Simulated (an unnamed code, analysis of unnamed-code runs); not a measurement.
# Preparing Li6MgBr8 (Fm-3m) as a host crystal

Aim: the runs on the perfect crystal Li6MgBr8 (Fm-3m) that a defect calculation needs first.

Main program and level: unnamed code; plane-wave PAW DFT, LDA; relaxation of the host's cell and atoms, in the first sound run; inputs show where later runs differ.

### Step 1. The structure

Symmetry: Fm-3m, No. 225, cubic system. The conventional cell has a = 10.918 Å, b = 10.918 Å, c = 10.918 Å, α = 90.00°, β = 90.00°, γ = 90.00°. Li has 6 Br at 2.73 Å nearest. Mg has 6 Br at 2.67 Å nearest. Nearest to Br lie 6 Li at 2.73 Å. Br has 1 Mg at 2.67 Å and 4 Li at 2.73 Å nearest. Farther neighbours and most contacts between anions are not listed.

### Step 2. Host cell relaxation

Cell and atoms are relaxed together, until forces and stress fall under their thresholds.

Input file cell/input.yaml:

```yaml
crystal:
  lattice:
    - [0.0, 5.4592146, 5.4592146]
    - [5.4592146, 0.0, 5.4592146]
    - [5.4592146, 5.4592146, 0.0]
  atoms:
    - { symbol: Li, position: [0.0, 0.5, 0.0] }
    - { symbol: Li, position: [0.5, 0.0, 0.0] }
    - { symbol: Li, position: [0.0, 0.5, 0.5] }
    - { symbol: Li, position: [0.5, 0.0, 0.5] }
    - { symbol: Li, position: [0.0, 0.0, 0.5] }
    - { symbol: Li, position: [0.5, 0.5, 0.0] }
    - { symbol: Mg, position: [0.0, 0.0, 0.0] }
    - { symbol: Br, position: [0.25, 0.25, 0.25] }
    - { symbol: Br, position: [0.75, 0.75, 0.75] }
    - { symbol: Br, position: [0.2444729, 0.7555271, 0.2444729] }
    - { symbol: Br, position: [0.2444729, 0.7555271, 0.7555271] }
    - { symbol: Br, position: [0.7555271, 0.2444729, 0.2444729] }
    - { symbol: Br, position: [0.7555271, 0.7555271, 0.2444729] }
    - { symbol: Br, position: [0.2444729, 0.2444729, 0.7555271] }
    - { symbol: Br, position: [0.7555271, 0.2444729, 0.7555271] }
basis:
  ecutwfc: 420
  xc_grid: 2
hamiltonian:
  xc: lda
kpoints:
  mp_grid: { grid: [5, 5, 5] }
scf:
  occupations: { method: fixed }
  max_iter: 100
relax:
  f_tol: 0.005
  max_steps: 60
  cell: {}
output:
  forces: true
  stress: true
checkpoint:
  write: "../cell.run"
  compress: false
  write_wavefunctions: false
  write_every: 100000
```

Started as:

```
$ dft run input.yaml --threads 4 --pin off --max-ram 7536MiB --backend cpu --events-out ev --progress --plain --runs-dir out
```

Numbers of over 12 decimals in the logs are rounded to 6 here.

Log:

```text
[... repeated set-up lines and file paths are left out, and long positions are rounded to six places ...]
Engine: dft, x86_64-unknown-linux-gnu
Pseudopotentials: kind: paw
Pseudopotential: Li, paw, valence charge 3, recommended cutoff 420 eV (normal), Li.paw
Pseudopotential: Mg, paw, valence charge 10, recommended cutoff 420 eV (normal), Mg.paw
Pseudopotential: Br, paw, valence charge 7, recommended cutoff 420 eV (normal), Br.paw
Functional definition: SPW92
  exchange = slater_x
  correlation = pw_c
Crystal: 15 atoms, lattice volume = 325.402 Å³
Basis set: ecut = 420 eV, 6375 PW (Γ), exchange–correlation on 108×108×108 points (8 copies of the dense FFT grid, shifted against one another)
Bands: 57, of which v1, the nominal top of the filled ones, is band 42 counted from 1 (41 counted from 0)
Symmetry: 48 space group operations
Space group: Fm-3m (ITA 225), of the structure as read, at distance tolerance 6.9e-5 Å
k-points: 10 of 125
Non-local potential: Li, projectors of the file, l = 0: 3, l = 1: 2, l = 2: 1
Non-local potential: Mg, projectors of the file, l = 0: 3, l = 1: 2, l = 2: 1
Non-local potential: Br, projectors of the file, l = 0: 2, l = 1: 2, l = 2: 2
PAW form: soft (Blöchl's): semilocal exchange-correlation on the pseudo side does not see the compensation charge
PAW frozen core: Mg, regenerated for the run's functional, and the local potential with it (the file was generated under x = pbe(κ = 0.804, μ = 0.219515), c = pbe(β = 0.066725))
PAW frozen core: Br, regenerated for the run's functional, and the local potential with it (the file was generated under x = pbe(κ = 0.804, μ = 0.219515), c = pbe(β = 0.066725))
PAW one-centre angular grid: Li, 110 points (default); XC on 64 Gauss nodes
PAW one-centre angular grid: Mg, 110 points (default); XC on 64 Gauss nodes
PAW one-centre angular grid: Br, 110 points (default); XC on 64 Gauss nodes
Initial density: superposition of atomic densities (neutral atoms: chi_scale 0, normalization atom), corrected by the library's trained network
Initial wavefunctions: pseudopotential atomic-orbital guess
Functional: x = slater, c = lda
SCF iter   1: F=—  HF=-24685.781143 eV  |F-HF|=—  |Δ(HF+E_count)|=         —  Δρ=4.86e-3  dr2=3.47e-2  ethr=1.77e-3  ⟨swp⟩=5.8  Hψ=2088  notcnv=0  defer=109
preconditioner: auto → Resta (q_TF=auto, 2.177 Å⁻¹)  ε∞=3.0  [insulator: Δε(μ)=4.450 eV  Ē_g=11.715 eV  n_scr=58 (ndim 8)  ℏωp=16.5 eV  f_vac=0.009  ε∞_Penn≈3.0]
SCF iter   2: F=—  HF=-24685.756471 eV  |F-HF|=—  |Δ(HF+E_count)|=   2.47e-2  Δρ=2.44e-3  dr2=1.23e-2  ethr=4.13e-5  ⟨swp⟩=3.0  Hψ=1106  notcnv=0  defer=129
SCF iter   3: F=—  HF=-24685.750306 eV  |F-HF|=—  |Δ(HF+E_count)|=   6.17e-3  Δρ=4.81e-4  dr2=7.13e-4  ethr=1.46e-5  ⟨swp⟩=2.0  Hψ=928  notcnv=0  defer=60
automatic band count: iteration 3 solves 50 bands in place of 57: the levels show a gap, and the empty bands left out lie too high to hold charge; the band table lists the bands solved (type scf.n_extra_bands for more)
SCF iter   4: F=—  HF=-24685.750201 eV  |F-HF|=—  |Δ(HF+E_count)|=   1.05e-4  Δρ=1.39e-4  dr2=6.20e-5  ethr=8.49e-7  ⟨swp⟩=2.1  Hψ=717  notcnv=0  defer=52
SCF iter   5: F=—  HF=-24685.750130 eV  |F-HF|=—  |Δ(HF+E_count)|=   7.08e-5  Δρ=1.84e-5  dr2=1.24e-6  ethr=7.39e-8  ⟨swp⟩=2.1  Hψ=897  notcnv=0  defer=32
SCF iter   6: F=-24685.750130 eV  HF=-24685.750130 eV  |F-HF|=1.53e-8  |Δ(HF+E_count)|=   1.52e-7  Δρ=4.73e-6  dr2=8.07e-8  ethr=1.19e-10  ⟨swp⟩=5.0  Hψ=1945  notcnv=0
SCF 1 converged in 6 iterations: F = -24685.750130 eV  dr2 = 8.07e-8
  greatest PAW one-centre occupation: 1.000 electrons in one spin orbital (limit 2), on the Mg atom at site 6 (counted from 0), in its partial waves of l = 0
relax step   1: F+E_penalty+E_count = -24685.75013007 eV  Δ(F+E_penalty+E_count) = +0.000e0 eV  max|allowed force component| = 1.053e-1 eV/Å  Δτ_max = 0.0000 Å  P = -2.138 GPa  Ω = 325.402 Å³  (6 SCF iters, dr2 threshold 1.00e-7 eV, accepted)
[... the SCF cycles and remarks between the steps are left out from here to the last step ...]
relax step   2: F+E_penalty+E_count = -24685.90112993 eV  Δ(F+E_penalty+E_count) = -1.510e-1 eV  max|allowed force component| = 7.745e-3 eV/Å  Δτ_max = 0.0445 Å  P = +0.885 GPa  Ω = 292.370 Å³  energy of the carried Pulay correction = +5.040e-3 eV  (6 SCF iters, dr2 threshold 1.50e-6 eV, accepted)
relax step   3: F+E_penalty+E_count = -24685.92087782 eV  Δ(F+E_penalty+E_count) = -1.975e-2 eV  max|allowed force component| = 3.605e-2 eV/Å  Δτ_max = 0.0258 Å  P = -0.086 GPa  Ω = 302.204 Å³  energy of the carried Pulay correction = +3.484e-3 eV  (6 SCF iters, dr2 threshold 1.50e-6 eV, accepted)
relax step   4: F+E_penalty+E_count = -24685.92208624 eV  Δ(F+E_penalty+E_count) = -1.208e-3 eV  max|allowed force component| = 2.556e-2 eV/Å  Δτ_max = 0.0128 Å  P = -0.072 GPa  Ω = 300.946 Å³  energy of the carried Pulay correction = +3.681e-3 eV  (5 SCF iters, dr2 threshold 8.12e-8 eV, accepted)
relax step   5: F+E_penalty+E_count = -24685.92247514 eV  Δ(F+E_penalty+E_count) = -3.889e-4 eV  max|allowed force component| = 2.738e-4 eV/Å  Δτ_max = 0.0038 Å  P = -0.001 GPa  Ω = 300.682 Å³  energy of the carried Pulay correction = +3.722e-3 eV  (4 SCF iters, dr2 threshold 4.08e-8 eV, accepted)
Initial wavefunctions: pseudopotential atomic-orbital guess (no wavefunctions were taken with the density)
iter 1 solved again at ethr=8.13e-7 eV; its pass at ethr=3.10e-3 eV (dr2=6.83e-4 eV) is discarded
SCF iter   1: F=—  HF=-24685.918631 eV  |F-HF|=—  |Δ(HF+E_count)|=         —  Δρ=7.64e-5  dr2=2.40e-6  ethr=8.13e-7  ⟨swp⟩=4.1  Hψ=3503  notcnv=0  defer=130
SCF iter   2: F=—  HF=-24685.918559 eV  |F-HF|=—  |Δ(HF+E_count)|=   7.24e-5  Δρ=3.92e-5  dr2=6.58e-7  ethr=2.86e-9  ⟨swp⟩=3.0  Hψ=1083  notcnv=0  defer=129
SCF iter   3: F=—  HF=-24685.918559 eV  |F-HF|=—  |Δ(HF+E_count)|=   4.33e-7  Δρ=3.78e-6  dr2=4.68e-8  ethr=7.83e-10  ⟨swp⟩=3.0  Hψ=933  notcnv=0  defer=129
SCF iter   4: F=—  HF=-24685.918559 eV  |F-HF|=—  |Δ(HF+E_count)|=   1.24e-8  Δρ=1.27e-6  dr2=4.93e-9  ethr=5.57e-11  ⟨swp⟩=2.0  Hψ=727  notcnv=0  defer=129
SCF iter   5: F=-24685.918559 eV  HF=-24685.918559 eV  |F-HF|=1.46e-11  |Δ(HF+E_count)|=   1.60e-9  Δρ=1.10e-7  dr2=6.14e-11  ethr=1.00e-12  ⟨swp⟩=4.0  Hψ=2467  notcnv=0
SCF 6 converged in 5 iterations: F = -24685.918559 eV  dr2 = 6.14e-11
relax step   6: F+E_penalty+E_count = -24685.91855943 eV  Δ(F+E_penalty+E_count) = +3.916e-3 eV  max|allowed force component| = 1.646e-4 eV/Å  Δτ_max = 0.0000 Å  P = +0.001 GPa  Ω = 300.682 Å³  stress off target by 5.80e-4 GPa  SCF on the basis re-selected at this cell (its energy is not comparable with the rows above)  (5 SCF iters)
basis re-selected at this cell: Δ(F+E_penalty+E_count) = +3.916e-3 eV, ΔP = +0.002 GPa vs the last step (what re-selecting the basis moved, of the pressure what is left beyond the Pulay correction that the steps carried, after the strain that the cell walked [...]
SCF converged after 5 iterations
Free energy (F): -24685.918559 eV
Harris-Foulkes:  -24685.918559 eV  (|F-HF|=1.46e-11)
Internal energy: -24685.918559 eV  (E = F + TS)
E sigma→0 (E₀):  -24685.918559 eV
Fermi energy:    2.801028 eV
--- Per-component energies (eV) ---
  E_band       = -964.221411
  E_kinetic    = 1289.852040
  E_local      = -4151.782807  (includes V_loc(G=0)·N_el)
  E_nonlocal   = 474.018283
  E_hartree    = 1295.064862
  E_xc         = -2191.872344
  E_vxc        = -971.349226  (∫ρ·V_xc dr)
  E_paw        = -17668.016732  (= ΣΔE_a)
  E_vpaw       = -195.089389  (= ΣTr[D̂ρ^β])
  E_aug_tail   = 0.000098  (compensation charges beyond the density's cutoff)
  E_ewald      = -3734.984529
  E_core_change = 1.802570  (= ΣΔE_core)
  E_smearing   = -0.000000  (= −TS)
  E_closure    = 0.000000  (closes the sum)
  Σ components = -24685.918559   (vs F -24685.918559, Δ=0.00e0)
--- Forces (eV/Å), atoms counted from 1 ---
  atom   1  Li     0.00000000    -0.00000000    -0.00000000
  atom   2  Li     0.00000000    -0.00000000     0.00000000
  atom   3  Li     0.00000000    -0.00000000    -0.00000000
  atom   4  Li     0.00000000     0.00000000    -0.00000000
  atom   5  Li     0.00000000    -0.00000000     0.00000000
  atom   6  Li     0.00000000    -0.00000000     0.00000000
  atom   7  Mg     0.00000000     0.00000000     0.00000000
  atom   8  Br     0.00000000     0.00000000     0.00000000
  atom   9  Br    -0.00000000    -0.00000000    -0.00000000
  atom  10  Br    -0.00000000    -0.00016460    -0.00000000
  atom  11  Br     0.00016460    -0.00000000    -0.00000000
  atom  12  Br    -0.00016460     0.00000000     0.00000000
  atom  13  Br    -0.00000000     0.00000000     0.00016460
  atom  14  Br     0.00000000    -0.00000000    -0.00016460
  atom  15  Br     0.00000000     0.00016460     0.00000000
  max |Σ_I F_I| component: 4.35e-18 eV/Å
--- Stress (GPa, compression-positive) ---
        0.000580      -0.000000      -0.000000
       -0.000000       0.000580      -0.000000
       -0.000000      -0.000000       0.000580
  P = ⅓ Tr σ = 0.0006 GPa (0.006 kbar)
--- Relaxed structure (5 steps of the walk, 5 accepted, 1 SCFs on fresh bases) ---
  F+E_penalty+E_count = -24685.91855943 eV   max|allowed force component| = 1.646e-4 eV/Å   (the final SCF, on the basis selected at the relaxed cell)
  cell:  # Å, volume = 300.6824 Å³
    - [0, 5.317318, 5.317318]
    - [5.317318, 0, 5.317318]
    - [5.317318, 5.317318, 0]
  atoms:
    - { symbol: Li, position: [0.0, 0.5, 0.0] }
    - { symbol: Li, position: [0.5, 0.0, 0.0] }
    - { symbol: Li, position: [0.0, 0.5, 0.5] }
    - { symbol: Li, position: [0.5, 0.0, 0.5] }
    - { symbol: Li, position: [0, 0, 0.5] }
    - { symbol: Li, position: [0.5, 0.5, 0.0] }
    - { symbol: Mg, position: [-1.1651223136105182e-19, 0, 2.3832047323851387e-19] }
    - { symbol: Br, position: [0.25, 0.25, 0.25] }
    - { symbol: Br, position: [0.750000, 0.750000, 0.750000] }
    - { symbol: Br, position: [0.247007, 0.752993, 0.247007] }
    - { symbol: Br, position: [0.247007, 0.752993, 0.752993] }
    - { symbol: Br, position: [0.752993, 0.247007, 0.247007] }
    - { symbol: Br, position: [0.752993, 0.752993, 0.247007] }
    - { symbol: Br, position: [0.247007, 0.247007, 0.752993] }
    - { symbol: Br, position: [0.752993, 0.247007, 0.752993] }
```

Elapsed: 13 s, on 4 threads of Intel Xeon Platinum 8488C (Sapphire Rapids), shared host; peak memory 0.89 GiB; 49 s of CPU time.

The steps of the relaxation:

```csv
step,energy less that of the first step (eV),largest force component (eV/Å),pressure (GPa),volume (Å³)
1,0.0000,0.1053,-2.14,325.40
2,-0.1510,0.0077,0.88,292.37
3,-0.1707,0.0361,-0.09,302.20
4,-0.1720,0.0256,-0.07,300.95
5,-0.1723,0.0003,0.00,300.68
6*,-0.1684,0.0002,0.00,300.68
```

Relaxation steps marked * repeat the geometry before them on a plane-wave basis chosen anew for their cell, so energy and pressure can jump there.

Forces are held to the 48 operations that the run works with; a distortion that breaks them can't arise in this run.

```csv
"conventional cell, symmetrised",before,after,change
a (Å),10.918,10.635,-2.6 %
b (Å),10.918,10.635,-2.6 %
c (Å),10.918,10.635,-2.6 %
volume (Å³/atom),21.69,20.05,-7.6 %
```

The atoms that moved most (Å, as changes of fractional coordinates times the final cell):

```csv
atom,dx,dy,dz,length
Br14,0.000,0.000,0.027,0.027
Br11,-0.027,0.000,0.000,0.027
Br13,0.000,0.000,-0.027,0.027
Br12,0.027,0.000,0.000,0.027
Br10,0.000,0.027,0.000,0.027
Br15,0.000,-0.027,0.000,0.027
```

This step gave:

* pressure: 5.80e-4 GPa

The relaxation ends with a largest force component of 1.6e-4 eV/Å and a pressure of 0.00 GPa.

### Step 3. Primitive cell on a dense mesh

A dense mesh gives the host's converged energy, against which the supercell's sampling is tested.

This step: plane-wave PAW DFT, LDA; single point of the host's primitive cell on a dense mesh (unnamed code).

Input file dense/input.yaml:

```yaml
crystal:
  lattice:
    - [0.0, 5.3173183567, 5.3173183567]
    - [5.3173183567, 0.0, 5.3173183567]
    - [5.3173183567, 5.3173183567, 0.0]
  atoms:
    - { symbol: Li, position: [0.0, 0.5, 0.0] }
    - { symbol: Li, position: [0.5, 0.0, 0.0] }
    - { symbol: Li, position: [0.0, 0.5, 0.5] }
    - { symbol: Li, position: [0.5, 0.0, 0.5] }
    - { symbol: Li, position: [0.0, 0.0, 0.5] }
    - { symbol: Li, position: [0.5, 0.5, 0.0] }
    - { symbol: Mg, position: [0.0, 0.0, 0.0] }
    - { symbol: Br, position: [0.25, 0.25, 0.25] }
    - { symbol: Br, position: [0.75, 0.75, 0.75] }
    - { symbol: Br, position: [0.2470068968, 0.7529931032, 0.2470068968] }
    - { symbol: Br, position: [0.2470068968, 0.7529931032, 0.7529931032] }
    - { symbol: Br, position: [0.7529931032, 0.2470068968, 0.2470068968] }
    - { symbol: Br, position: [0.7529931032, 0.7529931032, 0.2470068968] }
    - { symbol: Br, position: [0.2470068968, 0.2470068968, 0.7529931032] }
    - { symbol: Br, position: [0.7529931032, 0.2470068968, 0.7529931032] }
basis:
  ecutwfc: 420
  xc_grid: 2
hamiltonian:
  xc: lda
kpoints:
  mp_grid: { grid: [5, 5, 5] }
scf:
  occupations: { method: fermi_dirac, width: 0.01 }
  max_iter: 80
```

Log:

```text
[...]
Crystal: 15 atoms, lattice volume = 300.682 Å³
Basis set: ecut = 420 eV, 5961 PW (Γ), exchange–correlation on 108×108×108 points (8 copies of the dense FFT grid, shifted against one another)
Bands: 57, of which v1, the nominal top of the filled ones, is band 42 counted from 1 (41 counted from 0)
Symmetry: 48 space group operations
[...]
k-points: 10 of 125
[...]
SCF iter   1: F=—  HF=-24685.948419 eV  |F-HF|=—  |Δ(HF+E_count)|=         —  Δρ=5.09e-3  dr2=3.28e-2  ethr=1.77e-3  ⟨swp⟩=10.1  Hψ=3133  notcnv=0  defer=30
[...]
SCF iter   6: F=-24685.918559 eV  HF=-24685.918559 eV  |F-HF|=1.16e-8  |Δ(HF+E_count)|=   6.96e-8  Δρ=4.93e-6  dr2=8.48e-8  ethr=3.58e-10  ⟨swp⟩=3.0  Hψ=1159  notcnv=0
SCF 1 converged in 6 iterations: F = -24685.918559 eV  dr2 = 8.48e-8
[...]
SCF converged after 6 iterations
Free energy (F): -24685.918559 eV
[...]
Internal energy: -24685.918559 eV  (E = F + TS)
E sigma→0 (E₀):  -24685.918559 eV
Fermi energy:    5.139821 eV
[...]
```

Elapsed: 1.9 s, on 4 threads; peak memory 0.82 GiB.

In the SCF lines HF is the Harris–Foulkes energy and dr2 the Hartree energy of the density residual, in eV; the loop may stop once dr2 is under the threshold and the program's other checks hold. Hψ counts applications of the Hamiltonian.

### Step 4. Self-consistent run

This step: plane-wave PAW DFT, LDA; single point of the defect-free supercell, a test of its k-points (unnamed code).

System of this step: Li6MgBr8 (Fm-3m). The cell holds 60 atoms: 24 Li, 4 Mg and 32 Br. Cell: a = 10.635 Å, b = 10.635 Å, c = 10.635 Å, α = 90.0°, β = 90.0°, γ = 90.0°.

Input file pristine.sampling/input.yaml:

```yaml
crystal:
  lattice:
    - [10.6346367135, 0.0, 0.0]
    - [0.0, 10.6346367135, 0.0]
    - [0.0, 0.0, 10.6346367135]
  atoms:
    - { symbol: Li, position: [0.25, 0.0, 0.25] }
    - { symbol: Li, position: [0.25, 0.5, 0.75] }
    - { symbol: Li, position: [0.75, 0.0, 0.75] }
    - { symbol: Li, position: [0.75, 0.5, 0.25] }
    - { symbol: Li, position: [0.0, 0.25, 0.25] }
    - { symbol: Li, position: [0.0, 0.75, 0.75] }
    - { symbol: Li, position: [0.5, 0.25, 0.75] }
    - { symbol: Li, position: [0.5, 0.75, 0.25] }
    - { symbol: Li, position: [0.0, 0.25, 0.75] }
    - { symbol: Li, position: [0.0, 0.75, 0.25] }
    - { symbol: Li, position: [0.5, 0.25, 0.25] }
    - { symbol: Li, position: [0.5, 0.75, 0.75] }
    - { symbol: Li, position: [0.25, 0.0, 0.75] }
    - { symbol: Li, position: [0.25, 0.5, 0.25] }
    - { symbol: Li, position: [0.75, 0.0, 0.25] }
    - { symbol: Li, position: [0.75, 0.5, 0.75] }
    - { symbol: Li, position: [0.25, 0.25, 0.0] }
    - { symbol: Li, position: [0.25, 0.75, 0.5] }
    - { symbol: Li, position: [0.75, 0.25, 0.5] }
    - { symbol: Li, position: [0.75, 0.75, 0.0] }
    - { symbol: Li, position: [0.25, 0.25, 0.5] }
    - { symbol: Li, position: [0.25, 0.75, 0.0] }
    - { symbol: Li, position: [0.75, 0.25, 0.0] }
    - { symbol: Li, position: [0.75, 0.75, 0.5] }
    - { symbol: Mg, position: [0.0, 0.0, 0.0] }
    - { symbol: Mg, position: [0.0, 0.5, 0.5] }
    - { symbol: Mg, position: [0.5, 0.0, 0.5] }
    - { symbol: Mg, position: [0.5, 0.5, 0.0] }
    - { symbol: Br, position: [0.25, 0.25, 0.25] }
    - { symbol: Br, position: [0.25, 0.75, 0.75] }
    - { symbol: Br, position: [0.75, 0.25, 0.75] }
    - { symbol: Br, position: [0.75, 0.75, 0.25] }
    - { symbol: Br, position: [0.25, 0.25, 0.75] }
    - { symbol: Br, position: [0.25, 0.75, 0.25] }
    - { symbol: Br, position: [0.75, 0.25, 0.25] }
    - { symbol: Br, position: [0.75, 0.75, 0.75] }
    - { symbol: Br, position: [0.0, 0.2470068968, 0.0] }
    - { symbol: Br, position: [0.0, 0.7470068968, 0.5] }
    - { symbol: Br, position: [0.5, 0.2470068968, 0.5] }
    - { symbol: Br, position: [0.5, 0.7470068968, 0.0] }
    - { symbol: Br, position: [0.2529931032, 0.0, 0.5] }
    - { symbol: Br, position: [0.2529931032, 0.5, 0.0] }
    - { symbol: Br, position: [0.7529931032, 0.0, 0.0] }
    - { symbol: Br, position: [0.7529931032, 0.5, 0.5] }
    - { symbol: Br, position: [0.2470068968, 0.0, 0.0] }
    - { symbol: Br, position: [0.2470068968, 0.5, 0.5] }
    - { symbol: Br, position: [0.7470068968, 0.0, 0.5] }
    - { symbol: Br, position: [0.7470068968, 0.5, 0.0] }
    - { symbol: Br, position: [0.0, 0.0, 0.7529931032] }
    - { symbol: Br, position: [0.0, 0.5, 0.2529931032] }
    - { symbol: Br, position: [0.5, 0.0, 0.2529931032] }
    - { symbol: Br, position: [0.5, 0.5, 0.7529931032] }
    - { symbol: Br, position: [0.0, 0.0, 0.2470068968] }
    - { symbol: Br, position: [0.0, 0.5, 0.7470068968] }
    - { symbol: Br, position: [0.5, 0.0, 0.7470068968] }
    - { symbol: Br, position: [0.5, 0.5, 0.2470068968] }
    - { symbol: Br, position: [0.0, 0.2529931032, 0.5] }
    - { symbol: Br, position: [0.0, 0.7529931032, 0.0] }
    - { symbol: Br, position: [0.5, 0.2529931032, 0.0] }
    - { symbol: Br, position: [0.5, 0.7529931032, 0.5] }
basis:
  ecutwfc: 420
  xc_grid: 2
hamiltonian:
  xc: lda
kpoints:
  mp_grid: { grid: [1, 1, 1] }
scf:
  occupations: { method: fermi_dirac, width: 0.01 }
  max_iter: 80
```

Log:

```text
[...]
Crystal: 60 atoms, lattice volume = 1202.730 Å³
Basis set: ecut = 420 eV, 23583 PW (Γ), exchange–correlation on 144×144×144 points (8 copies of the dense FFT grid, shifted against one another)
Bands: 228, of which v1, the nominal top of the filled ones, is band 168 counted from 1 (167 counted from 0)
Symmetry: 192 space group operations
[...]
k-points: 1
[...]
SCF iter   1: F=—  HF=-98742.948063 eV  |F-HF|=—  |Δ(HF+E_count)|=         —  Δρ=5.02e-3  dr2=1.19e-1  ethr=1.77e-3  ⟨swp⟩=7.0  Hψ=975  notcnv=0  defer=48
[...]
SCF iter   6: F=-98742.811767 eV  HF=-98742.811767 eV  |F-HF|=5.65e-8  |Δ(HF+E_count)|=   1.64e-7  Δρ=5.02e-6  dr2=2.55e-7  ethr=2.98e-10  ⟨swp⟩=3.0  Hψ=493  notcnv=0
SCF 1 converged in 6 iterations: F = -98742.811767 eV  dr2 = 2.55e-7
[...]
SCF converged after 6 iterations
Free energy (F): -98742.811767 eV
[...]
Internal energy: -98742.811767 eV  (E = F + TS)
E sigma→0 (E₀):  -98742.811767 eV
Fermi energy:    5.145756 eV
[...]
```

Run time: 2.9 s. Hardware: 4 threads; peak memory 1.1 GiB.

Numbers from this step:

| Property | Result |
| --- | --- |
| energy over dense mesh | 0.01437 eV/atom |

(Part 1 of 3 ends here.)

[Logs are printed without paths, hosts, clocks, repeated set-up lines and the standing remarks that a program may print on its own settings, such as how far it seeks lower states.]

[Hosts, paths, dates, database ids (printed as entryN), source tags and the programs' standing remarks are cut or masked in the printed files.]

[Runs of the host that timed out are not shown.]

[For some hosts the program warned that the k-mesh of the response run may be too coarse for force constants and the static dielectric constant; such warnings are not always shown.]
